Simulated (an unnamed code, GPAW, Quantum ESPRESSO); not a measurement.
## Monolayer MgCl2: surface electronic structure

Aim: the bands that angle-resolved photoemission would see on monolayer MgCl2, and the vacuum level.

Method: DFT, LDA, plane-wave PAW, default files, scalar-relativistic, in the first sound run; inputs show where later runs differ, in the unnamed code, Quantum ESPRESSO 7.5 and GPAW 26.7.0.

**1. Set-up**

Symmetry: Pmma, No. 51, orthorhombic system. Conventional cell: a = 6.321 Å, b = 3.669 Å, c = 6.510 Å, α = 90.00°, β = 90.00°, γ = 90.00°. Nearest to Cl lie 4 Mg at 2.67 Å. Nearest to Cl lie 2 Mg at 2.38 Å. Nearest to Mg lie 6 Cl at 2.38 to 2.67 Å. Farther neighbours and most contacts between anions are not listed.

**2. The crystal that the slab is cut from**

The crystal itself, as given and without relaxation, is the reference for what the surface changes.

input.yaml

```yaml
crystal:
  lattice:
    - [6.320725, 0.0, 0.0]
    - [0.0, 3.669437, 0.0]
    - [0.0, 0.0, 6.509921]
  atoms:
    - { symbol: Cl, position: [0.75, 0.5, 0.171598] }
    - { symbol: Cl, position: [0.75, 0.0, 0.727027] }
    - { symbol: Cl, position: [0.25, 0.5, 0.828402] }
    - { symbol: Cl, position: [0.25, 0.0, 0.272973] }
    - { symbol: Mg, position: [0.5, 0.0, 0.0] }
    - { symbol: Mg, position: [0.0, 0.0, 0.0] }
kpoints:
  mp_grid: { grid: [4, 8, 4] }
scf:
  occupations: { method: fermi_dirac, width: 0.02 }
  n_extra_bands: 12
hamiltonian:
  xc: lda
  pseudopotentials: { kind: paw }
output:
  forces: true
  stress: true
  efg: { contact_densities: true }
  dos:
    projected: true
    de: 0.05
    e_range: [-30, 12]
    nscf_kmesh: { grid: [6, 12, 6] }
```

Launch:

```
dft run input.yaml --threads 4 --pin off --max-ram 12288MiB --backend cpu --events-out ev --progress --plain --runs-dir out
```

Numbers of over 12 decimals in the logs are rounded to 6 here.

Log:

```text
scf.n_extra_bands = 12 over 24 filled bands (N_el = 48.0): the run solves 36 bands
Engine: dft, x86_64-unknown-linux-gnu
Pseudopotentials: kind: paw
Pseudopotential: Cl, paw, valence charge 7, recommended cutoff 420 eV (normal), Cl.paw
Pseudopotential: Mg, paw, valence charge 10, recommended cutoff 420 eV (normal), Mg.paw
Functional definition: SPW92
  exchange = slater_x
  correlation = pw_c
Crystal: 6 atoms, lattice volume = 150.988 Å³
Basis set: ecut = 420 eV, 2945 PW (Γ)
Bands: 36, of which v1, the nominal top of the filled ones, is band 24 counted from 1 (23 counted from 0)
Symmetry: 8 space group operations
Space group: Pmma (ITA 51), of the structure as read, at distance tolerance 5.3e-5 Å
k-points: 45 of 128
Non-local potential: Cl, projectors of the file, l = 0: 2, l = 1: 2, l = 2: 2
Non-local potential: Mg, projectors of the file, l = 0: 3, l = 1: 2, l = 2: 1
PAW form: soft (Blöchl's): semilocal exchange-correlation on the pseudo side does not see the compensation charge
PAW frozen core: Cl, regenerated for the run's functional, and the local potential with it (the file was generated under x = pbe(κ = 0.804, μ = 0.219515), c = pbe(β = 0.066725))
PAW frozen core: Mg, regenerated for the run's functional, and the local potential with it (the file was generated under x = pbe(κ = 0.804, μ = 0.219515), c = pbe(β = 0.066725))
PAW one-centre angular grid: Cl, 110 points (default); XC on 64 Gauss nodes
PAW one-centre angular grid: Mg, 110 points (default); XC on 64 Gauss nodes
Initial density: superposition of atomic densities (neutral atoms: chi_scale 0, normalization atom), corrected by the library's trained network
Initial wavefunctions: pseudopotential atomic-orbital guess
Functional: x = slater, c = lda
SCF iter   1: F=—  HF=-7989.776968 eV  |F-HF|=—  |Δ(HF+E_count)|=         —  Δρ=6.47e-3  dr2=5.29e-2  ethr=1.77e-3  ⟨swp⟩=6.8  Hψ=7944  notcnv=0  defer=22
preconditioner: auto → Resta (q_TF=auto, 2.254 Å⁻¹)  ε∞=2.7  [insulator: Δε(μ)=3.834 eV  Ē_g=12.994 eV  σ=0.020 eV  W_gap=1.00  n_scr=38 (ndim 8)  ℏωp=17.1 eV  f_vac=0.149  D(μ)=0.00/eV (n_scr^D=0)  ε∞_Penn≈2.7]
SCF iter   2: F=—  HF=-7989.757054 eV  |F-HF|=—  |Δ(HF+E_count)|=   1.99e-2  Δρ=3.03e-3  dr2=1.07e-2  ethr=1.10e-4  ⟨swp⟩=2.9  Hψ=3282  notcnv=0  defer=273
SCF iter   3: F=—  HF=-7989.753634 eV  |F-HF|=—  |Δ(HF+E_count)|=   3.42e-3  Δρ=5.85e-4  dr2=4.30e-4  ethr=2.22e-5  ⟨swp⟩=2.4  Hψ=2309  notcnv=0  defer=278
SCF iter   4: F=—  HF=-7989.753595 eV  |F-HF|=—  |Δ(HF+E_count)|=   3.96e-5  Δρ=1.13e-4  dr2=2.87e-5  ethr=8.96e-7  ⟨swp⟩=2.1  Hψ=1801  notcnv=0  defer=278
SCF iter   5: F=—  HF=-7989.753602 eV  |F-HF|=—  |Δ(HF+E_count)|=   7.22e-6  Δρ=3.59e-5  dr2=2.43e-6  ethr=5.98e-8  ⟨swp⟩=2.0  Hψ=1892  notcnv=0  defer=278
SCF iter   6: F=—  HF=-7989.753604 eV  |F-HF|=—  |Δ(HF+E_count)|=   2.39e-6  Δρ=7.04e-6  dr2=1.87e-7  ethr=5.07e-9  ⟨swp⟩=2.2  Hψ=1759  notcnv=0  defer=278
SCF iter   7: F=-7989.753604 eV  HF=-7989.753604 eV  |F-HF|=5.72e-10  |Δ(HF+E_count)|=   1.10e-7  Δρ=1.62e-6  dr2=6.13e-9  ethr=2.08e-10  ⟨swp⟩=9.9  Hψ=7113  notcnv=0
SCF 1 converged in 7 iterations: F = -7989.753604 eV  dr2 = 6.13e-9
  greatest PAW one-centre occupation: 1.000 electrons in one spin orbital (limit 2), on the Mg atom at site 5 (counted from 0), in its partial waves of l = 0
NSCF: frozen V_eff on 112 k-points
SCF converged after 7 iterations
Free energy (F): -7989.753604 eV
Harris-Foulkes:  -7989.753604 eV  (|F-HF|=5.72e-10)
Internal energy: -7989.753604 eV  (E = F + TS)
E sigma→0 (E₀):  -7989.753604 eV
Fermi energy:    3.285263 eV
--- Per-component energies (eV) ---
  E_band       = -879.344948
  E_kinetic    = 796.368637
  E_local      = -5271.198025  (includes V_loc(G=0)·N_el)
  E_nonlocal   = 312.782086
  E_hartree    = 1947.211316
  E_xc         = -480.854804
  E_vxc        = -560.186097  (∫ρ·V_xc dr)
  E_paw        = -3044.115912  (= ΣΔE_a)
  E_vpaw       = -51.536848  (= ΣTr[D̂ρ^β])
  E_aug_tail   = 0.000392  (compensation charges beyond the density's cutoff)
  E_ewald      = -2251.010220
  E_core_change = 1.062926  (= ΣΔE_core)
  E_smearing   = -0.000000  (= −TS)
  E_closure    = -0.000000  (closes the sum)
  Σ components = -7989.753604   (vs F -7989.753604, Δ=0.00e0)
--- Forces (eV/Å), atoms counted from 1 ---
  atom   1  Cl     0.00000000     0.00000000    -0.24257755
  atom   2  Cl     0.00000000     0.00000000     0.36558241
  atom   3  Cl     0.00000000     0.00000000     0.24257755
  atom   4  Cl     0.00000000     0.00000000    -0.36558241
  atom   5  Mg    -0.00000000     0.00000000     0.00000000
  atom   6  Mg    -0.00000000     0.00000000    -0.00000000
  max |Σ_I F_I| component: 5.05e-29 eV/Å
--- Stress (GPa, compression-positive) ---
       -3.333329       0.000000       0.000000
        0.000000      -3.116987       0.000000
        0.000000       0.000000      -2.787416
  P = ⅓ Tr σ = -3.0792 GPa (-30.792 kbar)
--- PAW observables at the nuclei: V_zz in 10²¹ V/m², potentials from the cell's mean, atoms counted from 1 ---
  atom   1  Cl V_zz =    -7.370246   η = 0.3626   by run symmetry: allowed
            electrostatic potential = -1771.690703 V   contact ρ = 23905.471845 e/Å³
  atom   2  Cl V_zz =    -9.149214   η = 0.1012   by run symmetry: allowed
            electrostatic potential = -1772.608099 V   contact ρ = 23905.333467 e/Å³
  atom   3  Cl V_zz =    -7.370246   η = 0.3626   by run symmetry: allowed
            electrostatic potential = -1771.690703 V   contact ρ = 23905.471845 e/Å³
  atom   4  Cl V_zz =    -9.149214   η = 0.1012   by run symmetry: allowed
            electrostatic potential = -1772.608099 V   contact ρ = 23905.333467 e/Å³
  atom   5  Mg V_zz =    -2.788529   η = 0.0420   by run symmetry: allowed
            electrostatic potential = -1095.635142 V   contact ρ = 7713.620897 e/Å³
  atom   6  Mg V_zz =    -2.788529   η = 0.0420   by run symmetry: allowed
            electrostatic potential = -1095.635142 V   contact ρ = 7713.620897 e/Å³
--- Band table (eV; the first three rows and the last of 45) ---
  k-point 0: bands = [... 20 lower, 0.5165, 0.6014, 1.1451, 1.3118, 5.2331, 6.6266, 7.2933, 7.9179, ... 8 higher]
  k-point 1: bands = [... 20 lower, 0.3061, 0.3485, 1.1229, 1.3054, 5.5704, 6.7337, 7.5499, 8.0088, ... 8 higher]
  k-point 2: bands = [... 20 lower, 0.2270, 0.3298, 1.1014, 1.2982, 5.9393, 6.8010, 7.8836, 8.1313, ... 8 higher]
  k-point 44: bands = [... 20 lower, 0.0890, 0.0890, 0.5622, 0.5622, 6.6210, 6.6210, 7.6469, 7.6469, ... 8 higher]
```

The job ended after 4.9 s (4 threads of Intel Xeon 6975P-C (Granite Rapids), shared host; peak memory 0.63 GiB).

Reading the cycles: dr2 is the Hartree energy of the density residual (eV), the measure of convergence; HF is the Harris–Foulkes estimate of the energy, which meets the free energy F at convergence.

This step gave:

```
free energy                                    : -7989.7536 eV
Fermi energy                                   : 3.285 eV
symmetry operations                            : 8
pressure                                       : -3.079 GPa
gap on the k-mesh                              : 3.921 eV
zero of energy                                 : valence-band maximum
share of occupied states in no projected shell : 0.011 of the occupied states in the window
```

The spectra weight each projected shell by its atomic cross section (Dirac–Hartree–Slater) and angular factor, for unpolarised light with the analyser at 45° from the beam. Broadening, on top of any smearing of the DOS itself: a Gaussian of 0.1 eV and a Lorentzian of 0.1 eV plus 0 times the binding energy (full widths), Fermi edge at 20 K. Curves are cut 10 eV under the photon energy, above any shell that the free atom's threshold puts out of reach, or at the lower edge of the window: 11.2 eV at 21.2 eV, 15.7 eV at 60 eV, 15.7 eV at 400 eV, 15.7 eV at 1486.7 eV and 15.7 eV at 8047.8 eV. Dipole terms alone, which is rough above 3 keV; no background, satellites or final-state effects.

How the area divides among the shells (%):

```
shell  21.2 eV  60 eV  400 eV  1486.7 eV  8047.8 eV
Cl 3s      0.0   24.2    28.7       49.0       79.2
Cl 3p     99.8   74.7    70.5       50.0       19.7
```

Cross sections used, in Mb an electron:

```csv
shell,21.2 eV,60 eV,400 eV,1486.7 eV,8047.8 eV
Cl 3s,-,0.20,0.016,0.0012,2.0e-5
Cl 3p,2.7,0.18,0.013,3.8e-4,1.4e-6
```

At this lattice the functional leaves a pressure of -3.1 GPa, which narrows the bands against the functional's own equilibrium.

**3. Relaxing the atoms**

System of this step: MgCl2. The cell holds 6 atoms: 4 Cl and 2 Mg. Cell: a = 6.321 Å, b = 3.669 Å, c = 18.554 Å, α = 90.0°, β = 90.0°, γ = 90.0°. It derives from MgCl2. How the cell was made: sheets cut from a layered crystal; 1 sheet. Regions: L1, 1 atom (1 Cl); L2, 1 atom (1 Cl); L3, 2 atoms (2 Mg); in, 1 atom (1 Cl); rest, 1 atom (1 Cl). Vacuum lies along c.

Levels and vacuum steps follow bond lengths, so the atoms are relaxed first. A dispersion term is on. Its parameters are those fitted for PBE, a rough choice beside LDA, which binds strongly by itself.

input.yaml

```yaml
crystal:
  lattice:
    - [6.320725, 0.0, 0.0]
    - [0.0, 3.669437, 0.0]
    - [0.0, 0.0, 18.5540653303]
  atoms:
    - { symbol: Cl, position: [0.25, 0.0, 0.595775919] }
    - { symbol: Cl, position: [0.75, 0.5, 0.560207259] }
    - { symbol: Mg, position: [0.5, 0.0, 0.5] }
    - { symbol: Mg, position: [0.0, 0.0, 0.5] }
    - { symbol: Cl, position: [0.25, 0.5, 0.439792741] }
    - { symbol: Cl, position: [0.75, 0.0, 0.404224081] }
kpoints:
  mp_grid: { grid: [4, 6, 1] }
scf:
  occupations: { method: fermi_dirac, width: 0.02 }
  n_extra_bands: 8
hamiltonian:
  xc: lda
  pseudopotentials: { kind: paw }
  dispersion: d3bj
output:
  forces: true
  write_potential: true
  volumetric_format: []
relax:
  f_tol: 0.03
  max_steps: 45
  cell: { fix: [c, alpha, beta] }
```

Log:

```text
Warning: the engine holds no damping parameters fitted to this dispersion correction and functional, so the run takes those fitted to pbe (hamiltonian.dispersion, under Limitations)
[...]
Crystal: 6 atoms, lattice volume = 430.334 Å³
Basis set: ecut = 420 eV, 8371 PW (Γ)
Bands: 32, of which v1, the nominal top of the filled ones, is band 24 counted from 1 (23 counted from 0)
Symmetry: 8 space group operations
[...]
k-points: 12 of 24
[...]
SCF iter   1: F=—  HF=-7990.651995 eV  |F-HF|=—  |Δ(HF+E_count)|=         —  Δρ=3.83e-3  dr2=5.45e-2  ethr=1.77e-3  ⟨swp⟩=15.0  Hψ=2629  notcnv=0  defer=1
[...]
SCF iter   7: F=-7990.630261 eV  HF=-7990.630261 eV  |F-HF|=1.01e-8  |Δ(HF+E_count)|=   4.41e-8  Δρ=1.72e-6  dr2=2.34e-8  ethr=2.08e-10  ⟨swp⟩=10.0  Hψ=2486  notcnv=0
SCF 1 converged in 7 iterations: F = -7990.630261 eV  dr2 = 2.34e-8
[...]
relax step   1: F+E_penalty+E_count = -7990.63026077 eV  Δ(F+E_penalty+E_count) = +0.000e0 eV  max|allowed force component| = 5.264e-1 eV/Å  Δτ_max = 0.0000 Å  P = -1.341 GPa  Ω = 430.334 Å³  fix = [c, alpha, beta]  reactions: c -0.956 GPa  (7 SCF iters, dr2 threshold 1.00e-7 eV, accepted)
Crystal: 6 atoms, lattice volume = 406.193 Å³
Basis set: ecut = 420 eV, 7917 PW (Γ)
[...]
iter 1 solved again at ethr=5.01e-5 eV; its pass at ethr=3.10e-3 eV (dr2=2.41e-2 eV) is discarded
[...]
SCF iter   6: F=-7990.818348 eV  HF=-7990.818348 eV  |F-HF|=1.46e-8  |Δ(HF+E_count)|=   7.40e-8  Δρ=3.71e-6  dr2=4.80e-8  ethr=1.25e-9  ⟨swp⟩=10.7  Hψ=2780  notcnv=0
SCF 2 converged in 6 iterations: F = -7990.818348 eV  dr2 = 4.80e-8
relax step   2: F+E_penalty+E_count = -7990.81834783 eV  Δ(F+E_penalty+E_count) = -1.881e-1 eV  max|allowed force component| = 1.245e-1 eV/Å  Δτ_max = 0.0192 Å  P = -0.521 GPa  Ω = 406.193 Å³  energy of the carried Pulay correction = +2.059e-4 eV  fix = [c, alpha, beta]  reactions: c -0.201 GPa  (6 SCF iters, dr2 threshold 6.00e-7 eV, accepted)
Crystal: 6 atoms, lattice volume = 378.040 Å³
Basis set: ecut = 420 eV, 7405 PW (Γ)
[...]
SCF iter   6: F=-7990.835764 eV  HF=-7990.835764 eV  |F-HF|=7.21e-8  |Δ(HF+E_count)|=   1.14e-8  Δρ=4.64e-6  dr2=1.15e-7  ethr=1.25e-9  ⟨swp⟩=11.0  Hψ=2761  notcnv=0
SCF 3 converged in 6 iterations: F = -7990.835764 eV  dr2 = 1.15e-7
[...]
relax step   3: F+E_penalty+E_count = -7990.83576402 eV  Δ(F+E_penalty+E_count) = -1.742e-2 eV  max|allowed force component| = 1.748e-1 eV/Å  Δτ_max = 0.0750 Å  P = +0.137 GPa  Ω = 378.040 Å³  energy of the carried Pulay correction = +4.616e-4 eV  fix = [c, alpha, beta]  reactions: c -0.282 GPa  (6 SCF iters, dr2 threshold 6.00e-7 eV, accepted)
[...]
relax step   4: F+E_penalty+E_count = -7990.83434106 eV  Δ(F+E_penalty+E_count) = +1.423e-3 eV  max|allowed force component| = 2.879e-1 eV/Å  Δτ_max = 0.0948 Å  P = -0.008 GPa  Ω = 385.167 Å³  energy of the carried Pulay correction = +3.952e-4 eV  fix = [c, alpha, beta]  (6 SCF iters, dr2 threshold 6.00e-7 eV, rejected (line search))
[...]
relax step   5: F+E_penalty+E_count = -7990.85540989 eV  Δ(F+E_penalty+E_count) = -1.965e-2 eV  max|allowed force component| = 1.312e-2 eV/Å  Δτ_max = 0.0441 Å  P = +0.055 GPa  Ω = 386.357 Å³  energy of the carried Pulay correction = +3.842e-4 eV  fix = [c, alpha, beta]  reactions: c -0.005 GPa  (8 SCF iters, accepted)
[...]
relax step   6: F+E_penalty+E_count = -7990.85602058 eV  Δ(F+E_penalty+E_count) = -6.107e-4 eV  max|allowed force component| = 1.527e-3 eV/Å  Δτ_max = 0.0056 Å  P = +0.003 GPa  Ω = 388.345 Å³  energy of the carried Pulay correction = +3.660e-4 eV  fix = [c, alpha, beta]  reactions: c -0.004 GPa  (5 SCF iters, dr2 threshold 2.49e-8 eV, accepted)
[...]
SCF iter   1: F=—  HF=-7990.855731 eV  |F-HF|=—  |Δ(HF+E_count)|=         —  Δρ=3.01e-5  dr2=4.95e-7  ethr=9.58e-6  ⟨swp⟩=3.9  Hψ=3541  notcnv=0
eigensolver tolerance schedule: the retry pair's looser diagonalisation over-reported the residual by 9278.94 of it (diagonalisation noise at an unbounded share of the residual, at the tolerance the schedule requests for it); recorded, not acted on — ethr = c·dr2/N_el stays at c = 1.0e-1
[...]
SCF iter   2: F=—  HF=-7990.855655 eV  |F-HF|=—  |Δ(HF+E_count)|=   7.57e-5  Δρ=1.49e-5  dr2=2.80e-7  ethr=1.03e-9  ⟨swp⟩=3.8  Hψ=1014  notcnv=0
[...]
SCF iter   7: F=-7990.855655 eV  HF=-7990.855655 eV  |F-HF|=1.36e-11  |Δ(HF+E_count)|=  4.55e-11  Δρ=3.93e-8  dr2=5.76e-12  ethr=1.00e-12  ⟨swp⟩=8.1  Hψ=1973  notcnv=0
SCF 7 converged in 7 iterations: F = -7990.855655 eV  dr2 = 5.76e-12
relax step   7: F+E_penalty+E_count = -7990.85565516 eV  Δ(F+E_penalty+E_count) = +3.654e-4 eV  max|allowed force component| = 1.489e-3 eV/Å  Δτ_max = 0.0000 Å  P = +0.003 GPa  Ω = 388.345 Å³  fix = [c, alpha, beta]  reactions: c -0.003 GPa  stress off target by 6.25e-3 GPa on what of the cell is left free  SCF on the basis re-selected at this cell (its energy is not comparable with the rows above)  (7 SCF iters)
basis re-selected at this cell: Δ(F+E_penalty+E_count) = +3.654e-4 eV, ΔP = +0.000 GPa vs the last step (what re-selecting the basis moved, of the pressure what is left beyond the Pulay correction that the steps carried, after the strain that the cell walked since its last selection, with what the two solves' SCF thresholds leave and, on support functions, any second-order correction that the steps lacked; it is no measure of the basis error at this ecutwfc). The dense FFT grid was sized anew with the basis: this SCF ran on 45×24×125 points, the steps before it on 45×25×125, so part of this shift can come from that change (see relax.cell in the input reference). [rest of the remark cut]
WARN: The output density's exchange-correlation potential varies sharply where the density is thin. Do not read a vacuum level from v_tot or v_xc, or from such a field of the output density. On a cell that repeats whose density bears no net charge and no dipole along the vacuum's axis use v_es (v_loc + v_h of the components); under efield.dipole_correction with no amplitude use v_es + v_field, which holds any externa [...]
SCF converged after 7 iterations
Free energy (F): -7990.855655 eV
[...]
Internal energy: -7990.855655 eV  (E = F + TS)
E sigma→0 (E₀):  -7990.855655 eV
Fermi energy:    -1.708126 eV
[...]
--- Forces (eV/Å), atoms counted from 1 ---
  atom   1  Cl     0.00000000     0.00000000     0.00133705
  atom   2  Cl     0.00000000     0.00000000    -0.00148889
  atom   3  Mg     0.00000000    -0.00000000     0.00000000
  atom   4  Mg    -0.00000000    -0.00000000     0.00000000
  atom   5  Cl     0.00000000     0.00000000     0.00148889
  atom   6  Cl     0.00000000     0.00000000    -0.00133705
  max |Σ_I F_I| component: 2.17e-19 eV/Å
--- Stress (GPa, compression-positive) ---
        0.005795       0.000000       0.000000
        0.000000       0.006247       0.000000
        0.000000       0.000000      -0.003224
  P = ⅓ Tr σ = 0.0029 GPa (0.029 kbar)
--- Band table (eV; the first three rows and the last of 12) ---
  k-point 0: bands = [... 20 lower, -5.2312, -5.2056, -4.1982, -4.0049, 0.5861, 1.5881, 2.1298, 2.3274, ... 4 higher]
  k-point 1: bands = [... 20 lower, -5.3106, -5.3032, -4.6173, -4.5972, 1.3724, 2.2112, 2.6946, 3.1319, ... 4 higher]
  k-point 2: bands = [... 20 lower, -5.6522, -5.5614, -5.3205, -5.0622, 2.0389, 2.5612, 3.1206, 3.4401, ... 4 higher]
  k-point 11: bands = [... 20 lower, -5.4648, -5.4648, -5.3352, -5.3352, 1.5787, 1.5787, 2.3344, 2.3344, ... 4 higher]
--- Relaxed structure (6 steps of the walk, 5 accepted, 1 SCFs on fresh bases) ---
  F+E_penalty+E_count = -7990.85565516 eV   max|allowed force component| = 1.489e-3 eV/Å   (the final SCF, on the basis selected at the relaxed cell)
  cell:  # Å, volume = 388.3450 Å³
    - [6.058625, 0.0, 0.0]
    - [0.0, 3.454654, 0.0]
    - [0.0, 0.0, 18.5540653303]
  atoms:
    - { symbol: Cl, position: [0.25, 0, 0.595046] }
    - { symbol: Cl, position: [0.750000, 0.5, 0.560539] }
    - { symbol: Mg, position: [0.5, 0, 0.500000] }
    - { symbol: Mg, position: [0, 0, 0.500000] }
    - { symbol: Cl, position: [0.25, 0.5, 0.439461] }
    - { symbol: Cl, position: [0.750000, 0, 0.404954] }
```

Elapsed: 11 s, on 4 threads; peak memory 0.76 GiB; 37 s of CPU time.

Step by step:

```
step  energy less that of the first step (eV)  largest force component (eV/Å)  pressure (GPa)  volume (Å³)
   1                                   0.0000                          0.5264           -1.34       430.33
   2                                  -0.1881                          0.1245           -0.52       406.19
   3                                  -0.2055                          0.1748            0.14       378.04
   4                                  -0.2041                          0.2879           -0.01       385.17
   5                                  -0.2251                          0.0131            0.05       386.36
   6                                  -0.2258                          0.0015            0.00       388.34
  7*                                  -0.2254                          0.0015            0.00       388.34
```

Relaxation steps marked * repeat the geometry before them on a plane-wave basis chosen anew for their cell, so energy and pressure can jump there. Relaxation step 4 was tried and not accepted.

Forces are held to the 8 operations that the run works with; a distortion that breaks them can't arise in this run.

```
cell as run  before  after  change
      a (Å)   6.321  6.059  -4.1 %
      b (Å)   3.669  3.455  -5.9 %
```

The atoms that moved most (Å, along periodic axes as changes of fractional coordinates times the final cell, across vacuum about the mean position):

```csv
atom,dx,dy,dz,length
Cl1,0.000,0.000,-0.014,0.014
Cl6,0.000,0.000,0.014,0.014
Cl5,0.000,0.000,-0.006,0.006
Cl2,0.000,0.000,0.006,0.006
```

Final coordinates:

```xyz
6
Lattice="6.0586 0.0000 0.0000 0.0000 3.4547 0.0000 0.0000 0.0000 18.5541" Properties=species:S:1:pos:R:3
Cl    1.5147    0.0000   11.0405
Cl    4.5440    1.7273   10.4003
Mg    3.0293    0.0000    9.2770
Mg    0.0000    0.0000    9.2770
Cl    1.5147    1.7273    8.1538
Cl    4.5440    0.0000    7.5135
```

Numbers from this step:

```yaml
free_energy: -7990.8557 eV
fermi_energy: -1.708 eV
pressure: 0.002939 GPa
gap_on_the_k_mesh: 4.591 eV
ionisation_potential_upper_face: 7.517 eV
upper_vacuum_level_less_the_lowest_empty_level_kohn_sham_affinity: 2.925 eV
ionisation_potential_lower_face: 7.517 eV
```

The relaxation ends with a largest force component of 0.0015 eV/Å.

(Part 1 of 9 ends here.)

[Logs are printed without paths, hosts, clocks, repeated set-up lines and the standing remarks that a program may print on its own settings, such as how far it seeks lower states.]

[Hosts, paths, dates, database ids (printed as entryN), source tags and the programs' standing remarks are cut or masked in the printed files.]

[Maps of the electrostatic potential energy from the unnamed code leave out the sawtooth potential of an applied field or a dipole correction, so their vacuum need not be flat; work functions include it.]
